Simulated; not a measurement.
# Preparing In2Si2O7 (C2/m) as a host crystal, part 2 of 2

Aim: the runs on the perfect crystal In2Si2O7 (C2/m) that a defect calculation needs first.

Plane-wave PAW DFT, PBEsol; relaxation of the defect-free supercell in its symmetry (the session's first sound run).

So far: The structure; Defect free supercell relaxed in its symmetry.

## 3. Defect free supercell relaxed from displaced atoms

This step: plane-wave PAW DFT, PBEsol; relaxation of the defect-free supercell from random displacements, a test of the host's stability.

Contents of pristine.rattled/input.yaml:

```yaml
crystal:
  lattice:
    - [-1.0404727708, 8.6492347704, 4.608446634]
    - [5.5926357278, 0.0, 4.6144771005]
    - [6.6331084986, 8.6492347704, 0.0060304665]
  atoms:
    - { symbol: In, position: [0.3462063595, 0.6537936405, 0.3462063595] }
    - { symbol: In, position: [0.3462063595, 0.6537936405, 0.8462063595] }
    - { symbol: In, position: [0.8462063595, 0.1537936405, 0.3462063595] }
    - { symbol: In, position: [0.8462063595, 0.1537936405, 0.8462063595] }
    - { symbol: In, position: [0.1537936405, 0.8462063595, 0.1537936405] }
    - { symbol: In, position: [0.1537936405, 0.8462063595, 0.6537936405] }
    - { symbol: In, position: [0.6537936405, 0.3462063595, 0.1537936405] }
    - { symbol: In, position: [0.6537936405, 0.3462063595, 0.6537936405] }
    - { symbol: Si, position: [0.0940406808, 0.3157150207, 0.4059593192] }
    - { symbol: Si, position: [0.0940406808, 0.3157150207, 0.9059593192] }
    - { symbol: Si, position: [0.5940406808, 0.8157150207, 0.4059593192] }
    - { symbol: Si, position: [0.5940406808, 0.8157150207, 0.9059593192] }
    - { symbol: Si, position: [0.4059593192, 0.1842849793, 0.0940406808] }
    - { symbol: Si, position: [0.4059593192, 0.1842849793, 0.5940406808] }
    - { symbol: Si, position: [0.9059593192, 0.6842849793, 0.0940406808] }
    - { symbol: Si, position: [0.9059593192, 0.6842849793, 0.5940406808] }
    - { symbol: O, position: [0.4301460336, 0.3512467389, 0.4130683064] }
    - { symbol: O, position: [0.4301460336, 0.3512467389, 0.9130683064] }
    - { symbol: O, position: [0.9301460336, 0.8512467389, 0.4130683064] }
    - { symbol: O, position: [0.9301460336, 0.8512467389, 0.9130683064] }
    - { symbol: O, position: [0.4130683064, 0.805538921, 0.4301460336] }
    - { symbol: O, position: [0.4130683064, 0.805538921, 0.9301460336] }
    - { symbol: O, position: [0.9130683064, 0.305538921, 0.4301460336] }
    - { symbol: O, position: [0.9130683064, 0.305538921, 0.9301460336] }
    - { symbol: O, position: [0.0698539664, 0.1487532611, 0.0869316936] }
    - { symbol: O, position: [0.0698539664, 0.1487532611, 0.5869316936] }
    - { symbol: O, position: [0.5698539664, 0.6487532611, 0.0869316936] }
    - { symbol: O, position: [0.5698539664, 0.6487532611, 0.5869316936] }
    - { symbol: O, position: [0.0869316936, 0.694461079, 0.0698539664] }
    - { symbol: O, position: [0.0869316936, 0.694461079, 0.5698539664] }
    - { symbol: O, position: [0.5869316936, 0.194461079, 0.0698539664] }
    - { symbol: O, position: [0.5869316936, 0.194461079, 0.5698539664] }
    - { symbol: O, position: [0.25, 0.25, 0.25] }
    - { symbol: O, position: [0.25, 0.25, 0.75] }
    - { symbol: O, position: [0.75, 0.75, 0.25] }
    - { symbol: O, position: [0.75, 0.75, 0.75] }
    - { symbol: O, position: [0.3373103511, 0.9451812357, 0.1626896489] }
    - { symbol: O, position: [0.3373103511, 0.9451812357, 0.6626896489] }
    - { symbol: O, position: [0.8373103511, 0.4451812357, 0.1626896489] }
    - { symbol: O, position: [0.8373103511, 0.4451812357, 0.6626896489] }
    - { symbol: O, position: [0.1626896489, 0.5548187643, 0.3373103511] }
    - { symbol: O, position: [0.1626896489, 0.5548187643, 0.8373103511] }
    - { symbol: O, position: [0.6626896489, 0.0548187643, 0.3373103511] }
    - { symbol: O, position: [0.6626896489, 0.0548187643, 0.8373103511] }
basis:
  ecutwfc: 420
  xc_grid: 2
hamiltonian:
  xc: pbesol
kpoints:
  mp_grid: { grid: [1, 1, 1] }
scf:
  occupations: { method: fermi_dirac, width: 0.01 }
  max_iter: 100
  lower_state_search: "off"
output:
  forces: true
relax:
  f_tol: 0.015
  max_steps: 120
  random_displacement: { amplitude: 0.06, seed: 4392 }
checkpoint:
  write: "../pristine.rattled.run"
  compress: false
  write_wavefunctions: false
  write_every: 100000
```

Command:

```sh
$ dft run input.yaml --threads 4 --pin off --max-ram 9420MiB --backend cpu --events-out ev --progress --plain --runs-dir out
```

Numbers of over 12 decimals in the logs are rounded to 6 here.

Log:

```text
[...]
Crystal: 44 atoms, lattice volume = 528.894 Å³
Basis set: ecut = 420 eV, 10349 PW (Γ), exchange–correlation on 144×100×150 points (8 copies of the dense FFT grid, shifted against one another)
Bands: 196, of which v1, the nominal top of the filled ones, is band 152 counted from 1 (151 counted from 0)
Symmetry: 1 space group operations
k-points: 1
[...]
SCF iter   1: F=—  HF=-64906.781260 eV  |F-HF|=—  |Δ(HF+E_count)|=         —  Δρ=1.40e-2  dr2=7.82e-1  ethr=1.77e-3  ⟨swp⟩=6.0  Hψ=853  notcnv=0  defer=12
[...]
SCF iter   6: F=-64906.548918 eV  HF=-64906.548915 eV  |F-HF|=3.27e-6  |Δ(HF+E_count)|=   7.39e-6  Δρ=3.51e-5  dr2=5.27e-6  ethr=1.85e-9  ⟨swp⟩=3.0  Hψ=660  notcnv=0
SCF 1 converged in 6 iterations: F = -64906.548918 eV  dr2 = 5.27e-6
[...]
relax step   1: F+E_penalty+E_count = -64906.54891826 eV  Δ(F+E_penalty+E_count) = +0.000e0 eV  max|allowed force component| = 4.009e0 eV/Å  Δτ_max = 0.0000 Å  (6 SCF iters, dr2 threshold 5.63e-6 eV, accepted)
[...]
relax step   2: F+E_penalty+E_count = -64908.05959962 eV  Δ(F+E_penalty+E_count) = -1.511e0 eV  max|allowed force component| = 2.369e0 eV/Å  Δτ_max = 0.0846 Å  (7 SCF iters, dr2 threshold 1.00e-4 eV, accepted)
relax step   3: F+E_penalty+E_count = -64908.72223462 eV  Δ(F+E_penalty+E_count) = -6.626e-1 eV  max|allowed force component| = 9.698e-2 eV/Å  Δτ_max = 0.0619 Å  (6 SCF iters, dr2 threshold 1.00e-4 eV, accepted)
relax step   4: F+E_penalty+E_count = -64908.72920203 eV  Δ(F+E_penalty+E_count) = -6.967e-3 eV  max|allowed force component| = 7.261e-3 eV/Å  Δτ_max = 0.0300 Å  (7 SCF iters, dr2 threshold 5.88e-7 eV, accepted)
iter 1 solved again at ethr=2.14e-11 eV; its pass at ethr=3.10e-3 eV (dr2=6.50e-8 eV) is discarded
[...]
SCF iter   2: F=-64908.729202 eV  HF=-64908.729202 eV  |F-HF|=2.79e-8  |Δ(HF+E_count)|=   6.96e-5  Δρ=1.99e-6  dr2=2.61e-8  ethr=2.14e-11  ⟨swp⟩=4.0  Hψ=570  notcnv=0
SCF 5 converged in 2 iterations: F = -64908.729202 eV  dr2 = 2.61e-8
relax step   5: F+E_penalty+E_count = -64908.72920204 eV  Δ(F+E_penalty+E_count) = -1.217e-8 eV  max|allowed force component| = 7.246e-3 eV/Å  Δτ_max = 0.0000 Å  (2 SCF iters, accepted)
SCF converged after 2 iterations
Free energy (F): -64908.729202 eV
[...]
Internal energy: -64908.729202 eV  (E = F + TS)
E sigma→0 (E₀):  -64908.729202 eV
Fermi energy:    7.703571 eV
[...]
--- Forces (eV/Å), atoms counted from 1 ---
  atom   1  In     0.00009587     0.00072037     0.00111820
  atom   2  In     0.00150654     0.00089561     0.00182026
  atom   3  In    -0.00194210     0.00092682     0.00086298
  atom   4  In     0.00075661     0.00148037    -0.00063933
  atom   5  In    -0.00046688    -0.00111446     0.00004268
  atom   6  In    -0.00070082    -0.00182136    -0.00144709
  atom   7  In     0.00176636    -0.00045503     0.00077852
  atom   8  In     0.00030240    -0.00052385     0.00051103
  atom   9  Si    -0.00273453     0.00029440     0.00118739
  atom  10  Si     0.00012849    -0.00118503    -0.00724630
  atom  11  Si    -0.00158817    -0.00191115    -0.00249383
  atom  12  Si    -0.00252471     0.00630677    -0.00478941
  atom  13  Si     0.00332819     0.00072812     0.00136152
  atom  14  Si     0.00296312     0.00073251     0.00402449
  atom  15  Si    -0.00154906     0.00155416     0.00585756
  atom  16  Si     0.00401010    -0.00299889     0.00524504
  atom  17  O     -0.00018278    -0.00054774    -0.00092594
  atom  18  O     -0.00346057    -0.00090670     0.00023689
  atom  19  O     -0.00263183     0.00011284    -0.00245919
  atom  20  O     -0.00300496    -0.00179524    -0.00030224
  atom  21  O      0.00325953    -0.00029861     0.00182613
  atom  22  O      0.00136585    -0.00121465     0.00165231
  atom  23  O      0.00055924    -0.00030337     0.00223543
  atom  24  O      0.00058146    -0.00065966    -0.00058369
  atom  25  O      0.00079257     0.00106636     0.00144997
  atom  26  O      0.00270814     0.00145156    -0.00083801
  atom  27  O      0.00263220    -0.00022244     0.00250240
  atom  28  O      0.00028500     0.00085976    -0.00059659
  atom  29  O     -0.00076103    -0.00266359    -0.00121851
  atom  30  O     -0.00310596     0.00067535    -0.00148539
  atom  31  O     -0.00032207     0.00118299    -0.00116260
  atom  32  O     -0.00177347     0.00259532    -0.00137675
  atom  33  O     -0.00093038     0.00063549     0.00042037
  atom  34  O     -0.00134572     0.00041278     0.00123540
  atom  35  O      0.00102983    -0.00385037    -0.00251259
  atom  36  O     -0.00043888    -0.00200738    -0.00116012
  atom  37  O     -0.00567933     0.00129163     0.00076786
  atom  38  O      0.00036990     0.00100814    -0.00005261
  atom  39  O     -0.00116534     0.00034678    -0.00324932
  atom  40  O     -0.00273697    -0.00030149    -0.00142355
  atom  41  O      0.00373043    -0.00012081    -0.00089208
  atom  42  O      0.00147000     0.00223324     0.00059987
  atom  43  O      0.00341830    -0.00025789    -0.00093347
  atom  44  O      0.00198584    -0.00234901     0.00205097
  max |Σ_I F_I| component: 2.68e-6 eV/Å
--- Relaxed structure (5 steps of the walk, 5 accepted, 0 SCFs on fresh bases) ---
  F+E_penalty+E_count = -64908.72920204 eV   max|allowed force component| = 7.246e-3 eV/Å
  atoms:
    - { symbol: In, position: [0.346064, 0.652690, 0.346417] }
    - { symbol: In, position: [0.346045, 0.652692, 0.846461] }
    - { symbol: In, position: [0.846023, 0.152790, 0.346437] }
    - { symbol: In, position: [0.846077, 0.152773, 0.846414] }
    - { symbol: In, position: [0.153824, 0.844955, 0.154240] }
    - { symbol: In, position: [0.153908, 0.844967, 0.654189] }
    - { symbol: In, position: [0.653883, 0.344964, 0.154164] }
    - { symbol: In, position: [0.653809, 0.344955, 0.654269] }
    - { symbol: Si, position: [0.093768, 0.314193, 0.406488] }
    - { symbol: Si, position: [0.093832, 0.314253, 0.906397] }
    - { symbol: Si, position: [0.593907, 0.814188, 0.406497] }
    - { symbol: Si, position: [0.593843, 0.814266, 0.906421] }
    - { symbol: Si, position: [0.406035, 0.183440, 0.094233] }
    - { symbol: Si, position: [0.406054, 0.183459, 0.594158] }
    - { symbol: Si, position: [0.906144, 0.683453, 0.094249] }
    - { symbol: Si, position: [0.906139, 0.683501, 0.594188] }
    - { symbol: O, position: [0.430198, 0.350682, 0.413452] }
    - { symbol: O, position: [0.430128, 0.350693, 0.913563] }
    - { symbol: O, position: [0.930237, 0.850834, 0.413514] }
    - { symbol: O, position: [0.930246, 0.850829, 0.913596] }
    - { symbol: O, position: [0.413299, 0.803328, 0.430529] }
    - { symbol: O, position: [0.413187, 0.803552, 0.930515] }
    - { symbol: O, position: [0.913037, 0.303454, 0.430690] }
    - { symbol: O, position: [0.913120, 0.303659, 0.930519] }
    - { symbol: O, position: [0.069668, 0.146946, 0.087104] }
    - { symbol: O, position: [0.069700, 0.146922, 0.587148] }
    - { symbol: O, position: [0.569684, 0.646932, 0.087129] }
    - { symbol: O, position: [0.569741, 0.647017, 0.587229] }
    - { symbol: O, position: [0.086896, 0.694003, 0.070086] }
    - { symbol: O, position: [0.086851, 0.694216, 0.570029] }
    - { symbol: O, position: [0.586734, 0.194167, 0.070086] }
    - { symbol: O, position: [0.586709, 0.194323, 0.570043] }
    - { symbol: O, position: [0.249873, 0.248837, 0.250344] }
    - { symbol: O, position: [0.249821, 0.248764, 0.750302] }
    - { symbol: O, position: [0.750264, 0.748719, 0.250506] }
    - { symbol: O, position: [0.750120, 0.748960, 0.750301] }
    - { symbol: O, position: [0.338347, 0.944462, 0.161917] }
    - { symbol: O, position: [0.338544, 0.944441, 0.661722] }
    - { symbol: O, position: [0.838500, 0.444540, 0.161767] }
    - { symbol: O, position: [0.838450, 0.444536, 0.661844] }
    - { symbol: O, position: [0.161427, 0.553182, 0.338834] }
    - { symbol: O, position: [0.161496, 0.553225, 0.838744] }
    - { symbol: O, position: [0.661502, 0.053243, 0.338776] }
    - { symbol: O, position: [0.661393, 0.053229, 0.838915] }
```

Run time: 11 s. Hardware: 4 threads of Arm Neoverse V1, shared host; peak memory 0.7 GiB.

Relaxation path:

```csv
step,energy less that of the first step (eV),largest force component (eV/Å)
1,0.0000,4.0087
2,-1.5107,2.3689
3,-2.1733,0.0970
4,-2.1803,0.0073
5,-2.1803,0.0072
```

The atoms that moved most (Å, from the sites as typed, ahead of the random displacement, the mean shift of all atoms taken out):

```csv
atom,dx,dy,dz,length
O38,-0.008,0.000,0.008,0.011
O44,0.007,0.000,-0.008,0.011
O39,-0.007,0.000,0.008,0.010
O41,0.007,0.000,-0.008,0.010
O40,-0.006,0.000,0.008,0.010
O43,0.006,0.000,-0.007,0.010
O42,0.006,0.000,-0.007,0.010
O37,-0.006,0.000,0.007,0.009
```

The relaxation ends 50 meV an atom lower than the displaced start, with a largest force component of 0.0072 eV/Å.

## 4. Host on a dense mesh

This step: plane-wave PAW DFT, PBEsol; single point of the defect-free host, a test of the k-point sampling.

System of this step: In2Si2O7 (C2/m). It takes space group C2/m (No. 12, monoclinic). Conventional cell: a = 6.633 Å, b = 8.649 Å, c = 4.724 Å, α = 90.00°, β = 102.67°, γ = 90.00°. Nearest to In lie 6 O at 2.12 to 2.24 Å. Nearest to Si lie 4 O at 1.62 to 1.64 Å. Nearest to O lie 1 Si at 1.64 Å and 2 In at 2.12 to 2.24 Å. Nearest to O lie 2 Si at 1.62 Å. Nearest to O lie 1 Si at 1.63 Å and 2 In at 2.15 Å. Farther neighbours and most contacts between anions are not listed.

Contents of dense/input.yaml:

```yaml
crystal:
  lattice:
    - [3.3165542493, -4.3246173852, 0.0030152332]
    - [3.3165542493, 4.3246173852, 0.0030152332]
    - [-1.0404727708, 0.0, 4.608446634]
  atoms:
    - { symbol: In, position: [0.3075872811, 0.6924127189, 0.0] }
    - { symbol: In, position: [0.6924127189, 0.3075872811, 0.0] }
    - { symbol: Si, position: [0.2216743399, 0.2216743399, 0.4097557015] }
    - { symbol: Si, position: [0.7783256601, 0.7783256601, 0.5902442985] }
    - { symbol: O, position: [0.9211007053, 0.6075293854, 0.7813927726] }
    - { symbol: O, position: [0.3924706146, 0.0788992947, 0.2186072274] }
    - { symbol: O, position: [0.0788992947, 0.3924706146, 0.2186072274] }
    - { symbol: O, position: [0.6075293854, 0.9211007053, 0.7813927726] }
    - { symbol: O, position: [0.0, 0.0, 0.5] }
    - { symbol: O, position: [0.6078708846, 0.6078708846, 0.2824915868] }
    - { symbol: O, position: [0.3921291154, 0.3921291154, 0.7175084132] }
basis:
  ecutwfc: 420
  xc_grid: 2
hamiltonian:
  xc: pbesol
kpoints:
  mp_grid: { grid: [6, 6, 6] }
scf:
  occupations: { method: fermi_dirac, width: 0.01 }
  max_iter: 100
  lower_state_search: "off"
checkpoint:
  write: "../dense.run"
  compress: false
  write_wavefunctions: false
  write_every: 100000
```

Log:

```text
[...]
Crystal: 11 atoms, lattice volume = 132.223 Å³
Basis set: ecut = 420 eV, 2579 PW (Γ), exchange–correlation on 80×80×64 points (8 copies of the dense FFT grid, shifted against one another)
Bands: 49, of which v1, the nominal top of the filled ones, is band 38 counted from 1 (37 counted from 0)
Symmetry: 4 space group operations
[...]
k-points: 68 of 216
[...]
SCF iter   1: F=—  HF=-16227.315300 eV  |F-HF|=—  |Δ(HF+E_count)|=         —  Δρ=1.41e-2  dr2=2.03e-1  ethr=1.77e-3  ⟨swp⟩=6.6  Hψ=15114  notcnv=0  defer=37
[...]
SCF iter   3: F=—  HF=-16227.255511 eV  |F-HF|=—  |Δ(HF+E_count)|=   4.19e-4  Δρ=9.80e-4  dr2=9.69e-4  ethr=4.60e-6  ⟨swp⟩=2.0  Hψ=5505  notcnv=0  defer=206
automatic band count: iteration 3 solves 47 bands in place of 49: the levels show a gap, and the empty bands left out lie too high to hold charge; the band table lists the bands solved (type scf.n_extra_bands for more)
SCF iter   4: F=—  HF=-16227.255586 eV  |F-HF|=—  |Δ(HF+E_count)|=   7.46e-5  Δρ=2.93e-4  dr2=9.67e-5  ethr=1.27e-6  ⟨swp⟩=2.6  Hψ=5537  notcnv=0  defer=206
[...]
SCF iter   8: F=-16227.255506 eV  HF=-16227.255506 eV  |F-HF|=3.71e-8  |Δ(HF+E_count)|=   2.76e-8  Δρ=4.84e-6  dr2=3.09e-8  ethr=1.32e-10  ⟨swp⟩=1.0  Hψ=9040  notcnv=0
SCF 1 converged in 8 iterations: F = -16227.255506 eV  dr2 = 3.09e-8
[...]
SCF converged after 8 iterations
Free energy (F): -16227.255506 eV
[...]
Internal energy: -16227.255506 eV  (E = F + TS)
E sigma→0 (E₀):  -16227.255506 eV
Fermi energy:    7.704405 eV
[...]
```

Run time: 5.7 s. Hardware: 4 threads; peak memory 0.66 GiB.

In the SCF lines HF is the Harris–Foulkes energy and dr2 the Hartree energy of the density residual, in eV; the loop may stop once dr2 is under the threshold and the program's other checks hold. Hψ counts applications of the Hamiltonian.

## 5. Defect free supercell at the zone centre

The supercell is run at the zone centre, to see how far that sampling misses the dense mesh.

System of this step: In2Si2O7 (C2/m). The cell holds 44 atoms: 8 In, 8 Si and 28 O. Cell: a = 9.855 Å, b = 7.251 Å, c = 10.900 Å, α = 62.0°, β = 50.8°, γ = 77.5°.

pristine.sampling_gamma/input.yaml, as its differences from pristine.rattled/input.yaml of step 3:

```diff
@@ -61,10 +61,4 @@
   lower_state_search: "off"
-output:
-  forces: true
-relax:
-  f_tol: 0.015
-  max_steps: 120
-  random_displacement: { amplitude: 0.06, seed: 4392 }
 checkpoint:
-  write: "../pristine.rattled.run"
+  write: "../pristine.sampling_gamma.run"
   compress: false
```

Log:

```text
[...]
Crystal: 44 atoms, lattice volume = 528.894 Å³
Basis set: ecut = 420 eV, 10349 PW (Γ), exchange–correlation on 144×100×150 points (8 copies of the dense FFT grid, shifted against one another)
Bands: 196, of which v1, the nominal top of the filled ones, is band 152 counted from 1 (151 counted from 0)
Symmetry: 16 space group operations
[...]
k-points: 1
[...]
SCF iter   1: F=—  HF=-64908.952822 eV  |F-HF|=—  |Δ(HF+E_count)|=         —  Δρ=1.41e-2  dr2=7.89e-1  ethr=1.77e-3  ⟨swp⟩=6.0  Hψ=860  notcnv=0  defer=9
[...]
SCF iter   9: F=-64908.724298 eV  HF=-64908.724298 eV  |F-HF|=3.83e-9  |Δ(HF+E_count)|=   3.43e-8  Δρ=1.45e-6  dr2=1.08e-8  ethr=3.29e-11  ⟨swp⟩=2.0  Hψ=332  notcnv=0
SCF 1 converged in 9 iterations: F = -64908.724298 eV  dr2 = 1.08e-8
[...]
SCF converged after 9 iterations
Free energy (F): -64908.724298 eV
[...]
Internal energy: -64908.724298 eV  (E = F + TS)
E sigma→0 (E₀):  -64908.724298 eV
Fermi energy:    7.698854 eV
[...]
```

Elapsed: 2.5 s, on 4 threads; peak memory 0.72 GiB; 9.1 s of CPU time.

## 6. Outcome

```json
{
  "supercell relaxed in its symmetry less the displaced and relaxed one": "0.000 eV",
  "energy an atom at the zone centre alone less that on the dense mesh": "0.007 eV"
}
```

Step 3: The energy fell by 2.180 eV from the randomly displaced start; against the sites as typed, O38 ends farthest off, by 0.01 Å, once the mean shift is taken out. The displaced cell ends within 0.01 eV of the symmetric one relaxed in its symmetry, so no lower structure shows in this supercell. All at zero temperature.

[Logs are printed without paths, hosts, clocks, repeated set-up lines and the standing remarks that a program may print on its own settings, such as how far it seeks lower states.]

[Hosts, paths, dates, database ids (printed as entryN), source tags and the programs' standing remarks are cut or masked in the printed files.]

[Runs of the host that timed out are not shown.]

[For some hosts the program warned that the k-mesh of the response run may be too coarse for force constants and the static dielectric constant; such warnings are not always shown.]
